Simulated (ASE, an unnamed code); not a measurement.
# HgO(110) slab with OH (50 atoms): geometry optimisation

How does HgO(110) slab with OH (50 atoms) relax, and what do bonds, charges and levels look like afterwards?

Method: Kohn-Sham DFT, PBE+D4, PAW (set soft_2, large core), plane waves, in the unnamed code.

## (1) Set-up

The cell holds 50 atoms: 24 Hg, 25 O and 1 H. Its edges and angles: a = 7.044 Å, b = 8.614 Å, c = 30.483 Å, α = 90.0°, β = 90.0°, γ = 90.0°. It derives from HgO (Pnma, COD entry). Pnma (COD entry) HgO (cell 6.613, 5.521, 3.522, 90, 90, 90), (110) slab of 3 repeat layers, 2 x 1 surface cells, 16 Å of vacuum; atoms within 3.5 Å of the bottom held; 1 OH on top sites; displaced by a Gaussian of 0.03 Å. Regions: slab, 48 atoms (24 Hg and 24 O); OH adsorbates, 2 atoms (1 O and 1 H). Vacuum lies along c.

Limits known from the start: The electron count is odd and the run has no spin polarisation. No spin–orbit coupling is included, so levels derived from the heavy atoms are approximate.

## (2) Single point at the start

A single point comes first, to see the forces before anything moves.

File input.yaml:

```yaml
crystal:
  lattice:
    - [7.0438, 0.0, 0.0]
    - [0.0, 8.6145, 0.0]
    - [0.0, 0.0, 30.483]
  atoms:
    - { symbol: Hg, position: [0.37717, 0.03421, 0.29763] }
    - { symbol: Hg, position: [0.12804, 0.66391, 0.26678] }
    - { symbol: Hg, position: [0.1241, 0.37745, 0.33715] }
    - { symbol: Hg, position: [0.37217, 0.74162, 0.36826] }
    - { symbol: O, position: [0.20231, 0.88987, 0.33251] }
    - { symbol: O, position: [0.454, 0.22213, 0.37111] }
    - { symbol: O, position: [0.29884, 0.52161, 0.30068] }
    - { symbol: O, position: [0.03916, 0.1826, 0.26292] }
    - { symbol: Hg, position: [0.37016, 0.44656, 0.43577] }
    - { symbol: Hg, position: [0.12402, 0.07791, 0.40626] }
    - { symbol: Hg, position: [0.12236, 0.7874, 0.47447] }
    - { symbol: Hg, position: [0.36997, 0.15303, 0.50484] }
    - { symbol: O, position: [0.20288, 0.30209, 0.47101] }
    - { symbol: O, position: [0.45011, 0.63752, 0.5111] }
    - { symbol: O, position: [0.29671, 0.93043, 0.43957] }
    - { symbol: O, position: [0.05126, 0.59987, 0.40254] }
    - { symbol: Hg, position: [0.38531, 0.85268, 0.57453] }
    - { symbol: Hg, position: [0.12732, 0.48831, 0.54438] }
    - { symbol: Hg, position: [0.12756, 0.20267, 0.61445] }
    - { symbol: Hg, position: [0.36834, 0.56112, 0.64504] }
    - { symbol: O, position: [0.19712, 0.70713, 0.60922] }
    - { symbol: O, position: [0.44997, 0.04414, 0.64841] }
    - { symbol: O, position: [0.29425, 0.33751, 0.57951] }
    - { symbol: O, position: [0.0408, 0.0073, 0.53933] }
    - { symbol: Hg, position: [0.88583, 0.03283, 0.29644] }
    - { symbol: Hg, position: [0.62623, 0.67288, 0.26599] }
    - { symbol: Hg, position: [0.6153, 0.37753, 0.33594] }
    - { symbol: Hg, position: [0.87064, 0.74925, 0.36919] }
    - { symbol: O, position: [0.70779, 0.88551, 0.33214] }
    - { symbol: O, position: [0.9535, 0.22605, 0.37026] }
    - { symbol: O, position: [0.7995, 0.5156, 0.30142] }
    - { symbol: O, position: [0.54566, 0.18486, 0.26428] }
    - { symbol: Hg, position: [0.87753, 0.43823, 0.4371] }
    - { symbol: Hg, position: [0.62192, 0.07601, 0.40602] }
    - { symbol: Hg, position: [0.62106, 0.7864, 0.47587] }
    - { symbol: Hg, position: [0.86935, 0.14791, 0.5048] }
    - { symbol: O, position: [0.69493, 0.29797, 0.47127] }
    - { symbol: O, position: [0.94911, 0.63114, 0.51022] }
    - { symbol: O, position: [0.79708, 0.92937, 0.44098] }
    - { symbol: O, position: [0.54943, 0.59562, 0.40136] }
    - { symbol: Hg, position: [0.87729, 0.85339, 0.57698] }
    - { symbol: Hg, position: [0.6209, 0.4897, 0.54342] }
    - { symbol: Hg, position: [0.62122, 0.19246, 0.61503] }
    - { symbol: Hg, position: [0.87525, 0.55957, 0.64579] }
    - { symbol: O, position: [0.71188, 0.70776, 0.61269] }
    - { symbol: O, position: [0.95489, 0.04614, 0.64885] }
    - { symbol: O, position: [0.7958, 0.33716, 0.58117] }
    - { symbol: O, position: [0.54806, 0.0058, 0.54055] }
    - { symbol: O, position: [0.88299, 0.56475, 0.71109] }
    - { symbol: H, position: [0.94823, 0.55808, 0.73627] }
kpoints:
  mp_grid: { grid: [2, 2, 1] }
hamiltonian:
  xc: pbe
  dispersion: d4
  pseudopotentials: { kind: paw, core: large }
scf:
  occupations: { method: gaussian, width: 0.025 }
output:
  forces: true
```

Launch:

```bash
$ dft run input.yaml --threads 4 --pin off --max-ram 8192MiB --backend cpu --events-out ev --progress --plain --runs-dir out
```

Numbers of over 12 decimals in the logs are rounded to 6 here.

Output:

```text
Engine: dft, aarch64-unknown-linux-gnu
Pseudopotentials: kind: paw
Pseudopotential: Hg, paw, valence charge 12, recommended cutoff 420 eV (normal), Hg.paw#standard-large-core
Pseudopotential: O, paw, valence charge 6, recommended cutoff 420 eV (normal), O.paw
Pseudopotential: H, paw, valence charge 1, recommended cutoff 420 eV (normal), H.paw
[... 5 lines on functional and potentials left out ...]
Crystal: 50 atoms, lattice volume = 1849.672 Å³
Basis set: ecut = 420 eV, 36159 PW (Γ), exchange–correlation on 96×120×432 points (8 copies of the dense FFT grid, shifted against one another)
Bands: 270, of which v1, the nominal top of the filled ones, is band 220 counted from 1 (219 counted from 0)
Symmetry: 1 space group operations
Space group: P1 (ITA 1), of the structure as read, at distance tolerance 1.2e-4 Å
k-points: 4
[... 7 lines on functional and potentials left out ...]
Initial density: superposition of atomic densities (neutral atoms: chi_scale 0, normalization atom)
Initial wavefunctions: pseudopotential atomic-orbital guess
Functional: x = pbe(κ = 0.804, μ = 0.219515), c = pbe(β = 0.066725)
SCF iter   1: F=—  HF=-278418.517100 eV  |F-HF|=—  |Δ(HF+E_count)|=         —  Δρ=9.34e-2  dr2=2.17e2  ethr=3.10e-3  ⟨swp⟩=6.0  Hψ=4576  notcnv=0  defer=40
preconditioner: auto → Resta (q_TF=auto, 2.147 Å⁻¹)  ε∞=4.0  [insulator: Δε(μ)=0.151 eV  Ē_g=10.461 eV  σ=0.025 eV  W_gap=1.00  n_scr=304 (ndim 8)  ℏωp=18.1 eV  f_vac=0.531  D(μ)=0.00/eV (n_scr^D=0)  ε∞_Penn≈4.0  vacuum switching on, ρ_ref=7.9e-3 e/Å³]
SCF iter   2: F=—  HF=-278387.447730 eV  |F-HF|=—  |Δ(HF+E_count)|=    3.11e1  Δρ=9.13e-2  dr2=3.83e2  ethr=3.10e-3  ⟨swp⟩=4.0  Hψ=2688  notcnv=0  defer=175
preconditioner: auto → LDOS  [metal: Δε(μ)=0.017 eV  Ē_g=10.676 eV  σ=0.025 eV  W_gap=0.37  n_scr=304 (ndim 8)  ℏωp=18.1 eV  f_vac=0.531  D(μ)=20.24/eV (n_scr^D=84)  β→1.0]
SCF iter   3: F=—  HF=-278368.787292 eV  |F-HF|=—  |Δ(HF+E_count)|=    1.87e1  Δρ=3.50e-2  dr2=4.21e1  ethr=3.10e-3  ⟨swp⟩=2.5  Hψ=2142  notcnv=0  defer=176
SCF iter   4: F=—  HF=-278366.042711 eV  |F-HF|=—  |Δ(HF+E_count)|=    2.74e0  Δρ=1.29e-2  dr2=7.74e0  ethr=3.10e-3  ⟨swp⟩=2.0  Hψ=1999  notcnv=0  defer=117
automatic band count: iteration 4 solves 255 bands in place of 270: the levels show a gap, and the empty bands left out lie too high to hold charge; the band table lists the bands solved (type scf.n_extra_bands for more)
SCF iter   5: F=—  HF=-278365.834980 eV  |F-HF|=—  |Δ(HF+E_count)|=   2.08e-1  Δρ=4.79e-3  dr2=2.94e-1  ethr=1.76e-3  ⟨swp⟩=4.8  Hψ=2287  notcnv=0  defer=87
automatic band count: iteration 5 solves 270 bands in place of 255: the levels no longer show a gap clear of their residuals, so the SCF keeps every band
SCF iter   6: F=—  HF=-278365.892620 eV  |F-HF|=—  |Δ(HF+E_count)|=   5.76e-2  Δρ=8.33e-3  dr2=1.27e0  ethr=6.69e-5  ⟨swp⟩=2.2  Hψ=2061  notcnv=0  defer=176
SCF iter   7: F=—  HF=-278365.843463 eV  |F-HF|=—  |Δ(HF+E_count)|=   4.92e-2  Δρ=1.29e-3  dr2=4.51e-2  ethr=6.69e-5  ⟨swp⟩=2.0  Hψ=1716  notcnv=0  defer=176
SCF iter   8: F=—  HF=-278365.849424 eV  |F-HF|=—  |Δ(HF+E_count)|=   5.96e-3  Δρ=7.79e-4  dr2=7.84e-3  ethr=1.03e-5  ⟨swp⟩=2.0  Hψ=1073  notcnv=0  defer=176
SCF iter   9: F=—  HF=-278365.850140 eV  |F-HF|=—  |Δ(HF+E_count)|=   7.16e-4  Δρ=7.10e-4  dr2=7.70e-3  ethr=1.78e-6  ⟨swp⟩=2.0  Hψ=1699  notcnv=0  defer=176
SCF iter  10: F=—  HF=-278365.850167 eV  |F-HF|=—  |Δ(HF+E_count)|=   2.69e-5  Δρ=3.34e-4  dr2=3.08e-3  ethr=1.75e-6  ⟨swp⟩=1.0  Hψ=904  notcnv=0  defer=176
SCF iter  11: F=—  HF=-278365.850197 eV  |F-HF|=—  |Δ(HF+E_count)|=   2.98e-5  Δρ=1.99e-4  dr2=8.88e-4  ethr=7.01e-7  ⟨swp⟩=1.8  Hψ=909  notcnv=0  defer=176
SCF iter  12: F=—  HF=-278365.850202 eV  |F-HF|=—  |Δ(HF+E_count)|=   4.79e-6  Δρ=1.25e-4  dr2=3.76e-4  ethr=2.02e-7  ⟨swp⟩=2.0  Hψ=1057  notcnv=0  defer=176
SCF iter  13: F=—  HF=-278365.850225 eV  |F-HF|=—  |Δ(HF+E_count)|=   2.39e-5  Δρ=8.40e-5  dr2=1.59e-4  ethr=8.56e-8  ⟨swp⟩=2.0  Hψ=926  notcnv=0  defer=176
SCF iter  14: F=—  HF=-278365.850235 eV  |F-HF|=—  |Δ(HF+E_count)|=   9.97e-6  Δρ=6.76e-5  dr2=6.95e-5  ethr=3.61e-8  ⟨swp⟩=1.5  Hψ=908  notcnv=0  defer=176
SCF iter  15: F=—  HF=-278365.850811 eV  |F-HF|=—  |Δ(HF+E_count)|=   5.75e-4  Δρ=2.29e-5  dr2=1.35e-5  ethr=1.58e-8  ⟨swp⟩=2.0  Hψ=1142  notcnv=0  defer=176
SCF iter  16: F=—  HF=-278365.850833 eV  |F-HF|=—  |Δ(HF+E_count)|=   2.27e-5  Δρ=1.28e-5  dr2=4.37e-6  ethr=3.07e-9  ⟨swp⟩=2.0  Hψ=1037  notcnv=0  defer=176
SCF iter  17: F=—  HF=-278365.850843 eV  |F-HF|=—  |Δ(HF+E_count)|=   1.00e-5  Δρ=6.23e-6  dr2=8.03e-7  ethr=9.95e-10  ⟨swp⟩=2.0  Hψ=1046  notcnv=0  defer=176
SCF iter  18: F=—  HF=-278365.850845 eV  |F-HF|=—  |Δ(HF+E_count)|=   1.40e-6  Δρ=4.36e-6  dr2=4.30e-7  ethr=1.83e-10  ⟨swp⟩=2.0  Hψ=1263  notcnv=0  defer=176
SCF iter  19: F=-278365.850846 eV  HF=-278365.850845 eV  |F-HF|=7.23e-7  |Δ(HF+E_count)|=   6.12e-7  Δρ=1.79e-6  dr2=7.98e-8  ethr=2.28e-11  ⟨swp⟩=3.0  Hψ=3628  notcnv=0
SCF 1 converged in 19 iterations: F = -278365.850846 eV  dr2 = 7.98e-8
  greatest PAW one-centre occupation: 0.952 electrons in one spin orbital (limit 2), on the Hg atom at site 43 (counted from 0), in its partial waves of l = 2
SCF converged after 19 iterations
Free energy (F): -278365.850846 eV
Harris-Foulkes:  -278365.850845 eV  (|F-HF|=7.23e-7)
Internal energy: -278365.842256 eV  (E = F + TS)
E sigma→0 (E₀):  -278365.846551 eV
Entropy (-TS):   -0.008590 eV (-0.172 meV/atom)
Fermi energy:    0.066687 eV
--- Per-component energies (eV) ---
  E_band       = -2580.356460
  E_kinetic    = 12784.421106
  E_local      = -502473.565197  (includes V_loc(G=0)·N_el)
  E_nonlocal   = 6717.291426
  E_hartree    = 245498.812312
  E_xc         = -8878.480723
  E_vxc        = -5774.589969  (∫ρ·V_xc dr)
  E_paw        = -240191.851266  (= ΣΔE_a)
  E_vpaw       = -4831.609503  (= ΣTr[D̂ρ^β])
  E_aug_tail   = 0.050149  (compensation charges beyond the density's cutoff)
  E_ewald      = 208188.755587
  E_disp       = -11.275649  (pairwise vdW)
  E_smearing   = -0.008590  (= −TS)
  E_closure    = -0.000000  (closes the sum)
  Σ components = -278365.850846   (vs F -278365.850846, Δ=0.00e0)
--- Forces (eV/Å), atoms counted from 1 ---
  atom   1  Hg     0.40593941     1.16315564    -1.04602610
  atom   2  Hg    -1.18354903     1.07428640    -0.61017692
  atom   3  Hg     0.10598272    -0.11416507    -0.75918923
  atom   4  Hg    -0.10319255     0.14960999    -0.21591200
  atom   5  O      0.03422299    -0.43260532    -0.01322086
  atom   6  O     -0.40535310     0.06463765     0.14930755
  atom   7  O      0.98441190    -0.72132110     0.83027256
  atom   8  O      0.45889424    -0.28884167     0.53900819
  atom   9  Hg     0.60296255     0.42136901    -0.29619290
  atom  10  Hg    -0.32801449     0.52747259    -0.55988256
  atom  11  Hg    -0.51598646    -0.70354568     0.57871987
  atom  12  Hg     0.59287329    -0.66797631     0.66331506
  atom  13  O     -0.49632290     0.02252427    -0.06306323
  atom  14  O     -0.35999379     0.40503826    -0.47750369
[...]
atom  49  O     -2.94538033     0.29349264    -2.68599367
  atom  50  H      2.98043920    -0.70113421     3.36087154
  max |Σ_I F_I| component: 9.09e-5 eV/Å
```

Run time: 54 s. Hardware: 4 threads of Arm Neoverse V2, shared host; peak memory 6.4 GiB.

The program notes that potentials were chosen by core size and it cut back its work space to fit the memory limit.

The run gave:

```yaml
free_energy: -278365.8508 eV
free_energy_per_atom: -5567.3170 eV/atom
scf_cycles: 19
r_m_s_force_component: 0.8065 eV/Å
longest_force: 4.546 eV/Å
fermi_energy: 0.06669 eV
```

The r.m.s. force component of 0.81 eV/Å sets the starting point.

Length of the force by element:

```
element  coordination  atoms  mean length of the force (eV/Å)  spread  least  most
      H           all      1                             4.55       0   4.55  4.55
     Hg           all     24                             1.03   0.726  0.182  3.72
      O           all     25                            0.960   0.788  0.114  4.00
```

[end of part 1 of 3]

[Logs are printed without paths, hosts, clocks, repeated set-up lines and the standing remarks that a program may print on its own settings, such as how far it seeks lower states.]

[Hosts, paths, dates, database ids (printed as entryN), source tags and the programs' standing remarks are cut or masked in the printed files.]
